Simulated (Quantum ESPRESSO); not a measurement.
# How SrCl2 (Fm-3m) screens a charge (Quantum ESPRESSO)

Aim: the relaxed cell of SrCl2 (Fm-3m) and its electronic and static dielectric tensors, which screen a charged defect from its periodic copies.

Main program and level: Quantum ESPRESSO 7.5; Quantum ESPRESSO plane-wave DFT, PBEsol, GBRV 1.5 PBEsol potentials.

## 1. Starting point

It takes space group Fm-3m (No. 225, cubic). Conventional cell: a = 6.999 Å, b = 6.999 Å, c = 6.999 Å, α = 90.00°, β = 90.00°, γ = 90.00°. Nearest to Sr lie 8 Cl at 3.03 Å. Nearest to Cl lie 4 Sr at 3.03 Å. Farther neighbours and most contacts between anions are not listed.

## 2. Relaxing cell and atoms

Linear response needs a structure at rest, so cell and atoms are relaxed first, and a last SCF run takes the basis of the final cell.

pw.in

```
&CONTROL
  calculation = 'vc-relax'
  prefix = 'pwscf'
  outdir = './tmp'
  pseudo_dir = './pseudo'
  tprnfor = .true.
  tstress = .true.
  disk_io = 'low'
  nstep = 70
  forc_conv_thr = 0.00019
  etot_conv_thr = 0.0001
/
&SYSTEM
  ibrav = 0
  nat = 3
  ntyp = 2
  ecutwfc = 40
  ecutrho = 324
  nbnd = 16
  occupations = 'fixed'
/
&ELECTRONS
  conv_thr = 3d-09
  electron_maxstep = 100
  mixing_beta = 0.5
/
&IONS
  ion_dynamics = 'bfgs'
/
&CELL
  press_conv_thr = 0.3
/
ATOMIC_SPECIES
Sr    87.6200 sr_pbesol_v1.uspp.F.UPF
Cl    35.4500 cl_pbesol_v1.4.uspp.F.UPF
CELL_PARAMETERS angstrom
   0.0000000000    3.4997473000    3.4997473000
   3.4997473000    0.0000000000    3.4997473000
   3.4997473000    3.4997473000    0.0000000000
ATOMIC_POSITIONS crystal
Sr     0.0000000000    0.0000000000    0.0000000000
Cl     0.7500000000    0.7500000000    0.7500000000
Cl     0.2500000000    0.2500000000    0.2500000000
K_POINTS automatic
7 7 7 0 0 0
```

Run with:

```sh
OMP_NUM_THREADS=1 mpirun -n 4 pw.x -nk 4 -in pw.in > pw.out
```

Log:

```text
[shortened: banners, details of potentials and solvers, and blank lines are left out]
     Message from routine setup:
     using ibrav=0 with symmetry is DISCOURAGED, use correct ibrav instead
     K-points division:     npool     =       4
     G-vector sticks info
     bravais-lattice index     =            0
     lattice parameter (alat)  =       9.3530  a.u.
     unit-cell volume          =     578.5444 (a.u.)^3
     number of atoms/cell      =            3
     number of atomic types    =            2
     number of electrons       =        24.00
     number of Kohn-Sham states=           16
     kinetic-energy cutoff     =      40.0000  Ry
     charge density cutoff     =     324.0000  Ry
     scf convergence threshold =      3.0E-09
     mixing beta               =       0.5000
     number of iterations used =            8  plain     mixing
     energy convergence thresh.=      1.0E-04
     force convergence thresh. =      1.9E-04
     press convergence thresh. =      3.0E-01
     Exchange-correlation= SLA  PW   PSX  PSC
                           (   1   4  10   8   0   0   0)
     nstep                     =           70
     crystal axes: (cart. coord. in units of alat)
               a(1) = (   0.000000   0.707107   0.707107 )
               a(2) = (   0.707107   0.000000   0.707107 )
               a(3) = (   0.707107   0.707107   0.000000 )
     PseudoPot. # 1 for Sr read from file:
     sr_pbesol_v1.uspp.F.UPF
     Pseudo is Ultrasoft + core correction, Zval = 10.0
[...]
PseudoPot. # 2 for Cl read from file:
     cl_pbesol_v1.4.uspp.F.UPF
     Pseudo is Ultrasoft + core correction, Zval =  7.0
[...]
atomic species   valence    mass     pseudopotential
     Sr               10.00    87.62000     Sr( 1.00)
     Cl                7.00    35.45000     Cl( 1.00)
     48 Sym. Ops., with inversion, found
     site n.     atom                  positions (alat units)
         1        Sr     tau(   1) = (   0.0000000   0.0000000   0.0000000  )
         2        Cl     tau(   2) = (   1.0606602   1.0606602   1.0606602  )
[...]
number of k points=    20
                       cart. coord. in units 2pi/alat
        k(    1) = (   0.0000000   0.0000000   0.0000000), wk =   0.0058309
        k(    2) = (   0.1010153   0.1010153  -0.1010153), wk =   0.0466472
[...]
Dense  grid:    57001 G-vectors     FFT dimensions: (  54,  54,  54)
     Smooth grid:    19795 G-vectors     FFT dimensions: (  40,  40,  40)
     Check: negative core charge=   -0.000002
     starting charge      23.9692, renormalised to      24.0000
     Self-consistent Calculation
     iteration #  1     ecut=    40.00 Ry     beta= 0.50
     total energy              =    -136.99122677 Ry
     estimated scf accuracy    <       0.12363362 Ry
     iteration #  2     ecut=    40.00 Ry     beta= 0.50
[...]
total energy              =    -137.01931210 Ry
     estimated scf accuracy    <       0.00000001 Ry
     iteration #  9     ecut=    40.00 Ry     beta= 0.50
[...]
k = 0.0000 0.0000 0.0000 (  2445 PWs)   bands (ev):
   -29.7912 -11.8050 -11.8050 -11.8050 -10.2635  -9.4190   0.8702   0.8702
     0.8702   2.6579   2.6579   2.6579   8.1032   8.9824   8.9824  12.2295
          k = 0.1010 0.1010-0.1010 (  2502 PWs)   bands (ev):
   -29.7906 -11.8729 -11.8076 -11.8076 -10.1482  -9.4621   0.9452   0.9452
     1.0085   2.4149   2.5455   2.5455   8.5589   9.1422   9.1422  10.9827
     [... the bands of further k-points are left out ...]
     highest occupied, lowest unoccupied level (ev):     2.9599    8.1032
!    total energy              =    -137.01931210 Ry
     estimated scf accuracy    <          1.0E-09 Ry
[...]
convergence has been achieved in   9 iterations
     Forces acting on atoms (cartesian axes, Ry/au):
[...]
enthalpy           new  =    -137.0193120995 Ry
     new trust radius        =       0.0114578192 bohr
[...]
new unit-cell volume =    574.42028 a.u.^3 (    85.12030 Ang^3 )
[...]
CELL_PARAMETERS (angstrom)
   0.000000000   3.491411634   3.491411634
   3.491411634   0.000000000   3.491411634
[...]
ATOMIC_POSITIONS (crystal)
Sr               0.0000000000        0.0000000000        0.0000000000
Cl               0.7500000000        0.7500000000        0.7500000000
[...]
Self-consistent Calculation
[...]
k = 0.0000 0.0000 0.0000 (  2445 PWs)   bands (ev):
[...]
k = 0.1016 0.1016-0.1016 (  2502 PWs)   bands (ev):
[...]
[... the bands of further k-points are left out ...]
     highest occupied, lowest unoccupied level (ev):     3.1292    8.3395
!    total energy              =    -137.02008580 Ry
[...]
convergence has been achieved in   7 iterations
     Forces acting on atoms (cartesian axes, Ry/au):
[...]
Total force =     0.000000     Total SCF correction =     0.000000
          total   stress  (Ry/bohr**3)                   (kbar)     P=       -8.07
[...]
number of scf cycles    =   3
     number of bfgs steps    =   2
     enthalpy           old  =    -137.0196722425 Ry
     enthalpy           new  =    -137.0200858044 Ry
     CASE: enthalpy          _new < enthalpy          _old
     new trust radius        =       0.0257032252 bohr
[...]
new unit-cell volume =    559.12957 a.u.^3 (    82.85445 Ang^3 )
[...]
CELL_PARAMETERS (angstrom)
[...]
ATOMIC_POSITIONS (crystal)
[...]
Self-consistent Calculation
[...]
k = 0.0000 0.0000 0.0000 (  2445 PWs)   bands (ev):
[...]
k = 0.1024 0.1024-0.1024 (  2502 PWs)   bands (ev):
[...]
[... the bands of further k-points are left out ...]
     highest occupied, lowest unoccupied level (ev):     3.3466    8.6417
!    total energy              =    -137.02043509 Ry
[...]
convergence has been achieved in   7 iterations
     Forces acting on atoms (cartesian axes, Ry/au):
[...]
Total force =     0.000000     Total SCF correction =     0.000000
          total   stress  (Ry/bohr**3)                   (kbar)     P=        0.09
[...]
bfgs converged in   5 scf cycles and   4 bfgs steps
[...]
End of BFGS Geometry Optimization
     Final enthalpy           =    -137.0204350869 Ry
[...]
new unit-cell volume =    555.65618 a.u.^3 (    82.33975 Ang^3 )
[...]
CELL_PARAMETERS (angstrom)
[...]
ATOMIC_POSITIONS (crystal)
[...]
Self-consistent Calculation
[...]
c_bands:  1 eigenvalues not converged
     c_bands:  1 eigenvalues not converged
     c_bands:  1 eigenvalues not converged
[...]
End of self-consistent calculation
          k = 0.0000 0.0000 0.0000 (  2421 PWs)   bands (ev):
   -29.2711 -11.3042 -11.3042 -11.3042 -10.0020  -9.0724   1.1165   1.1165
     1.1165   3.0316   3.0316   3.0316   8.6416   9.3481   9.3481  12.2436
          k = 0.1024 0.1024-0.1024 (  2364 PWs)   bands (ev):
   -29.2703 -11.3979 -11.3074 -11.3074  -9.8569  -9.1199   1.1966   1.1966
     1.2695   2.7755   2.9105   2.9105   9.1099   9.5247   9.5247  11.4429
     [... the bands of further k-points are left out ...]
     highest occupied, lowest unoccupied level (ev):     3.3466    8.6416
!    total energy              =    -137.02041378 Ry
[...]
The total energy is the sum of the following terms:
     one-electron contribution =     -27.81889280 Ry
     hartree contribution      =      22.73887733 Ry
     xc contribution           =     -36.98977195 Ry
     ewald contribution        =     -94.95062636 Ry
     convergence has been achieved in  11 iterations
     Forces acting on atoms (cartesian axes, Ry/au):
     atom    1 type  1   force =     0.00000000   -0.00000000   -0.00000000
     atom    2 type  2   force =     0.00000000    0.00000000    0.00000000
[...]
Total force =     0.000000     Total SCF correction =     0.000000
          total   stress  (Ry/bohr**3)                   (kbar)     P=        0.05
   0.00000037   0.00000000   0.00000000            0.05        0.00        0.00
   0.00000000   0.00000037   0.00000000            0.00        0.05        0.00
[...]
JOB DONE.
```

Elapsed: 65 s, on 4 MPI ranks of Intel Xeon Platinum 8259CL at 2.50GHz (Skylake/Cascade Lake), shared host; peak memory 0.48 GiB.

The volume goes from 85.73 to 82.34 Å³, a change of -4.0 %.

## 3. Response to a field and to displacements

After an SCF run on the relaxed cell, ph.x solves the response to a uniform field (electronic tensor, Born charges) and to each displacement at the zone centre; dynmat.x imposes the sum rule and adds the polar modes' share, which gives the static tensor.

pw.in

```
&CONTROL
  calculation = 'scf'
  prefix = 'pwscf'
  outdir = './tmp'
  pseudo_dir = './pseudo'
  tprnfor = .true.
  disk_io = 'low'
/
&SYSTEM
  ibrav = 0
  nat = 3
  ntyp = 2
  ecutwfc = 40
  ecutrho = 324
  nbnd = 16
  occupations = 'fixed'
/
&ELECTRONS
  conv_thr = 3d-09
  electron_maxstep = 100
  mixing_beta = 0.5
/
ATOMIC_SPECIES
Sr    87.6200 sr_pbesol_v1.uspp.F.UPF
Cl    35.4500 cl_pbesol_v1.4.uspp.F.UPF
CELL_PARAMETERS angstrom
   0.0000000000    3.4529730106    3.4529730106
   3.4529730106    0.0000000000    3.4529730106
   3.4529730106    3.4529730106    0.0000000000
ATOMIC_POSITIONS crystal
Sr     0.0000000000    0.0000000000    0.0000000000
Cl     0.7500000000    0.7500000000    0.7500000000
Cl     0.2500000000    0.2500000000    0.2500000000
K_POINTS automatic
6 6 6 0 0 0
```

ph.in

```
dielectric tensors
&INPUTPH
  prefix = 'pwscf'
  outdir = './tmp'
  tr2_ph = 1d-15
  epsil = .true.
  trans = .true.
  fildyn = 'dyn'
  alpha_mix(1) = 0.5
/
0.0 0.0 0.0
```

dynmat.in

```
&INPUT
  fildyn = 'dyn'
  asr = 'crystal'
  lperm = .true.
/
```

Run with:

```sh
OMP_NUM_THREADS=1 mpirun -n 4 pw.x -nk 4 -in pw.in > pw.out
OMP_NUM_THREADS=1 mpirun -n 4 ph.x -nk 4 -in ph.in > ph.out
OMP_NUM_THREADS=1 dynmat.x -in dynmat.in > dynmat.out
```

Log:

```text
[shortened: banners, details of potentials and solvers, and blank lines are left out]
[banner, memory and clock lines left out]
     ./tmp/pwscf.save/
     IMPORTANT: XC functional enforced from input :
     Exchange-correlation= PBESOL
                           (   1   4  10   8   0   0   0)
     Any further DFT definition will be discarded
     Please, verify this is what you really want
     G-vector sticks info
     Check: negative core charge=   -0.000002
     Number and degeneracy of irreps per q-point
       N         xq(1)         xq(2)         xq(3)   N irreps
       1   0.000000000   0.000000000   0.000000000       3
        3   3   3
     Calculation of q =    0.0000000   0.0000000   0.0000000
     dielectric tensors
     bravais-lattice index     =            0
     lattice parameter (alat)  =       9.2280  a.u.
     unit-cell volume          =     555.6562 (a.u.)^3
     number of atoms/cell      =            3
     number of atomic types    =            2
     kinetic-energy cut-off    =      40.0000  Ry
     charge density cut-off    =     324.0000  Ry
     convergence threshold     =      1.0E-15
     beta                      =       0.5000
     number of iterations used =            4
     Exchange-correlation= PBESOL
                           (   1   4  10   8   0   0   0)
     crystal axes: (cart. coord. in units of alat)
               a(1) = (  0.0000  0.7071  0.7071 )
               a(2) = (  0.7071  0.0000  0.7071 )
               a(3) = (  0.7071  0.7071  0.0000 )
     Atoms inside the unit cell:
     site n.  atom      mass           positions (alat units)
        1  Sr     87.6200   tau(    1) = (    0.00000    0.00000    0.00000  )
        2  Cl     35.4500   tau(    2) = (    1.06066    1.06066    1.06066  )
        3  Cl     35.4500   tau(    3) = (    0.35355    0.35355    0.35355  )
     Computing dynamical matrix for
                    q = (   0.0000000   0.0000000   0.0000000 )
     49 Sym.Ops. (with q -> -q+G )
     G cutoff =  698.8748  (  54769 G-vectors)     FFT grid: ( 54, 54, 54)
     G cutoff =  345.1233  (  18907 G-vectors)  smooth grid: ( 40, 40, 40)
     number of k points=    16
                       cart. coord. in units 2pi/alat
        k(    1) = (   0.0000000   0.0000000   0.0000000), wk =   0.0092593
        k(    2) = (   0.1178511   0.1178511  -0.1178511), wk =   0.0740741
[...]
PseudoPot. # 1 for Sr read from file:
     sr_pbesol_v1.uspp.F.UPF
     Pseudo is Ultrasoft + core correction, Zval = 10.0
[...]
PseudoPot. # 2 for Cl read from file:
     cl_pbesol_v1.4.uspp.F.UPF
     Pseudo is Ultrasoft + core correction, Zval =  7.0
[...]
Mode symmetry, O_h (m-3m)  point group:
     Electric field:
     Dielectric constant
     Born effective charges as d Force / d E
     Atomic displacements:
     There are    3 irreducible representations
     Representation     1      3 modes -  To be done
     Representation     2      3 modes -  To be done
     Representation     3      3 modes -  To be done
     Alpha used in Ewald sum =   2.8000
     Electric Fields Calculation
      thresh= 1.000E-02 alpha_mix =  0.500 |ddv_scf|^2 =  6.145E-08
      thresh= 2.479E-05 alpha_mix =  0.500 |ddv_scf|^2 =  2.227E-09
      thresh= 4.719E-06 alpha_mix =  0.500 |ddv_scf|^2 =  4.746E-10
      thresh= 2.179E-06 alpha_mix =  0.500 |ddv_scf|^2 =  1.829E-11
      thresh= 4.277E-07 alpha_mix =  0.500 |ddv_scf|^2 =  4.514E-13
      thresh= 6.719E-08 alpha_mix =  0.500 |ddv_scf|^2 =  3.304E-15
      thresh= 5.748E-09 alpha_mix =  0.500 |ddv_scf|^2 =  7.077E-16
     End of electric fields calculation
          Dielectric constant in cartesian axis
          (       3.018746421       0.000000000       0.000000000 )
          (       0.000000000       3.018746421       0.000000000 )
          (       0.000000000       0.000000000       3.018746421 )
          Effective charges (d Force / dE) in cartesian axis without acoustic sum rule applied (asr)
[...]
-0.00281       -0.00000        0.00000
             -0.00000       -0.00281        0.00000
[...]
Effective charges (d Force / dE) in cartesian axis with asr applied:
           atom    1  Sr    Mean Z*:        2.49424
      E*x (        2.49424        0.00000        0.00000 )
      E*y (        0.00000        2.49424       -0.00000 )
      E*z (        0.00000       -0.00000        2.49424 )
           atom    2  Cl    Mean Z*:       -1.24712
      E*x (       -1.24712       -0.00000       -0.00000 )
      E*y (       -0.00000       -1.24712        0.00000 )
      E*z (       -0.00000        0.00000       -1.24712 )
           atom    3  Cl    Mean Z*:       -1.24712
      E*x (       -1.24712       -0.00000        0.00000 )
      E*y (       -0.00000       -1.24712        0.00000 )
      E*z (        0.00000        0.00000       -1.24712 )
     Representation #   1 modes #   1   2   3
     Self-consistent Calculation
[...]
Self-consistent Calculation
      thresh= 1.000E-02 alpha_mix =  0.500 |ddv_scf|^2 =  1.889E-07
      thresh= 4.346E-05 alpha_mix =  0.500 |ddv_scf|^2 =  2.765E-09
      thresh= 5.258E-06 alpha_mix =  0.500 |ddv_scf|^2 =  3.376E-10
      thresh= 1.837E-06 alpha_mix =  0.500 |ddv_scf|^2 =  1.174E-11
      thresh= 3.426E-07 alpha_mix =  0.500 |ddv_scf|^2 =  3.102E-13
      thresh= 5.569E-08 alpha_mix =  0.500 |ddv_scf|^2 =  2.174E-15
      thresh= 4.663E-09 alpha_mix =  0.500 |ddv_scf|^2 =  3.710E-16
     End of self-consistent calculation
     Convergence has been achieved
     Number of q in the star =    1
     List of q in the star:
          1   0.000000000   0.000000000   0.000000000
          Dielectric constant in cartesian axis
          (       3.018746421       0.000000000       0.000000000 )
          (       0.000000000       3.018746421       0.000000000 )
          (       0.000000000       0.000000000       3.018746421 )
          Effective charges (d Force / dE) in cartesian axis without acoustic sum rule applied (asr)
           atom    1  Sr    Mean Z*:        2.49330
      Ex  (        2.49330        0.00000        0.00000 )
      Ey  (        0.00000        2.49330       -0.00000 )
      Ez  (        0.00000       -0.00000        2.49330 )
           atom    2  Cl    Mean Z*:       -1.24805
      Ex  (       -1.24805       -0.00000       -0.00000 )
      Ey  (       -0.00000       -1.24805        0.00000 )
      Ez  (       -0.00000        0.00000       -1.24805 )
           atom    3  Cl    Mean Z*:       -1.24805
      Ex  (       -1.24805       -0.00000        0.00000 )
      Ey  (       -0.00000       -1.24805        0.00000 )
      Ez  (        0.00000        0.00000       -1.24805 )
          Effective charges Sum: Mean:       -0.00281
             -0.00281       -0.00000        0.00000
             -0.00000       -0.00281        0.00000
[...]
Effective charges (d Force / dE) in cartesian axis with asr applied:
           atom    1  Sr    Mean Z*:        2.49424
      E*x (        2.49424        0.00000        0.00000 )
      E*y (        0.00000        2.49424       -0.00000 )
      E*z (        0.00000       -0.00000        2.49424 )
           atom    2  Cl    Mean Z*:       -1.24712
      E*x (       -1.24712       -0.00000       -0.00000 )
      E*y (       -0.00000       -1.24712        0.00000 )
      E*z (       -0.00000        0.00000       -1.24712 )
           atom    3  Cl    Mean Z*:       -1.24712
      E*x (       -1.24712       -0.00000        0.00000 )
      E*y (       -0.00000       -1.24712        0.00000 )
      E*z (        0.00000        0.00000       -1.24712 )
     Diagonalizing the dynamical matrix
     q = (    0.000000000   0.000000000   0.000000000 )
 **************************************************************************
     freq (    1) =       0.157722 [THz] =       5.261045 [cm-1]
     freq (    2) =       0.157722 [THz] =       5.261045 [cm-1]
     freq (    3) =       0.157722 [THz] =       5.261045 [cm-1]
     freq (    4) =       4.213581 [THz] =     140.549939 [cm-1]
     freq (    5) =       4.213581 [THz] =     140.549939 [cm-1]
     freq (    6) =       4.213581 [THz] =     140.549939 [cm-1]
     freq (    7) =       5.400446 [THz] =     180.139481 [cm-1]
     freq (    8) =       5.400446 [THz] =     180.139481 [cm-1]
     freq (    9) =       5.400446 [THz] =     180.139481 [cm-1]
 **************************************************************************
     Mode symmetry, O_h (m-3m)  point group:
     freq (   1-   3) =          5.3  [cm-1]   --> T_1u G_15  G_4- I
     freq (   4-   6) =        140.5  [cm-1]   --> T_1u G_15  G_4- I
     freq (   7-   9) =        180.1  [cm-1]   --> T_2g G_25' G_5+ R
     INITIALIZATION:
     DIELECTRIC CONSTANT AND EFFECTIVE CHARGES:
     DYNAMICAL MATRIX:
      Additional routines
```

Run time: 3.9 min. Hardware: 4 MPI ranks; peak memory 0.59 GiB; 16 min of CPU time.

dynmat.x ends with

```
# mode   [cm-1]    [THz]      IR
    1     -0.00   -0.0000    0.0000
    2     -0.00   -0.0000    0.0000
    3      0.00    0.0000    0.0000
    4    140.58    4.2144    3.6625
    5    140.58    4.2144    3.6625
    6    140.58    4.2144    3.6625
    7    180.14    5.4004    0.0000
    8    180.14    5.4004    0.0000
    9    180.14    5.4004    0.0000

Electronic dielectric permittivity tensor (relative, adimensional)
         3.018746    0.000000    0.000000
         0.000000    3.018746    0.000000
         0.000000    0.000000    3.018746

 ... with zone-center polar mode contributions
         7.819367   -0.000000   -0.000000
        -0.000000    7.819367    0.000000
        -0.000000    0.000000    7.819367
```

Electronic dielectric tensor:

```
3.02 0.00 0.00
0.00 3.02 0.00
0.00 0.00 3.02
```

Static dielectric tensor:

```
7.82 0.00 0.00
0.00 7.82 0.00
0.00 0.00 7.82
```

Optical modes at the zone centre without the long-range field (cm⁻¹): 141, 141, 141, 180, 180, 180.

## 4. Results

```yaml
electronic_dielectric_constant_mean: 3.02
static_dielectric_constant_mean: 7.82
lowest_optical_mode: 141 cm⁻¹
highest_optical_mode_without_the_long_range_field: 180 cm⁻¹
```

What this shows: The electrons alone screen by 3.02 on average and the ions raise this to 7.82, so the ions give 61 % of the static constant. All optical modes are real, so the cell is stable against zone-centre distortions; other wavevectors weren't tested. A semilocal functional tends to give too large an electronic constant, the mesh wasn't converged for it, and all is harmonic and at 0 K.

[Logs are printed without paths, hosts, clocks, repeated set-up lines and the standing remarks that a program may print on its own settings, such as how far it seeks lower states.]

[Hosts, paths, dates, database ids (printed as entryN), source tags and the programs' standing remarks are cut or masked in the printed files.]
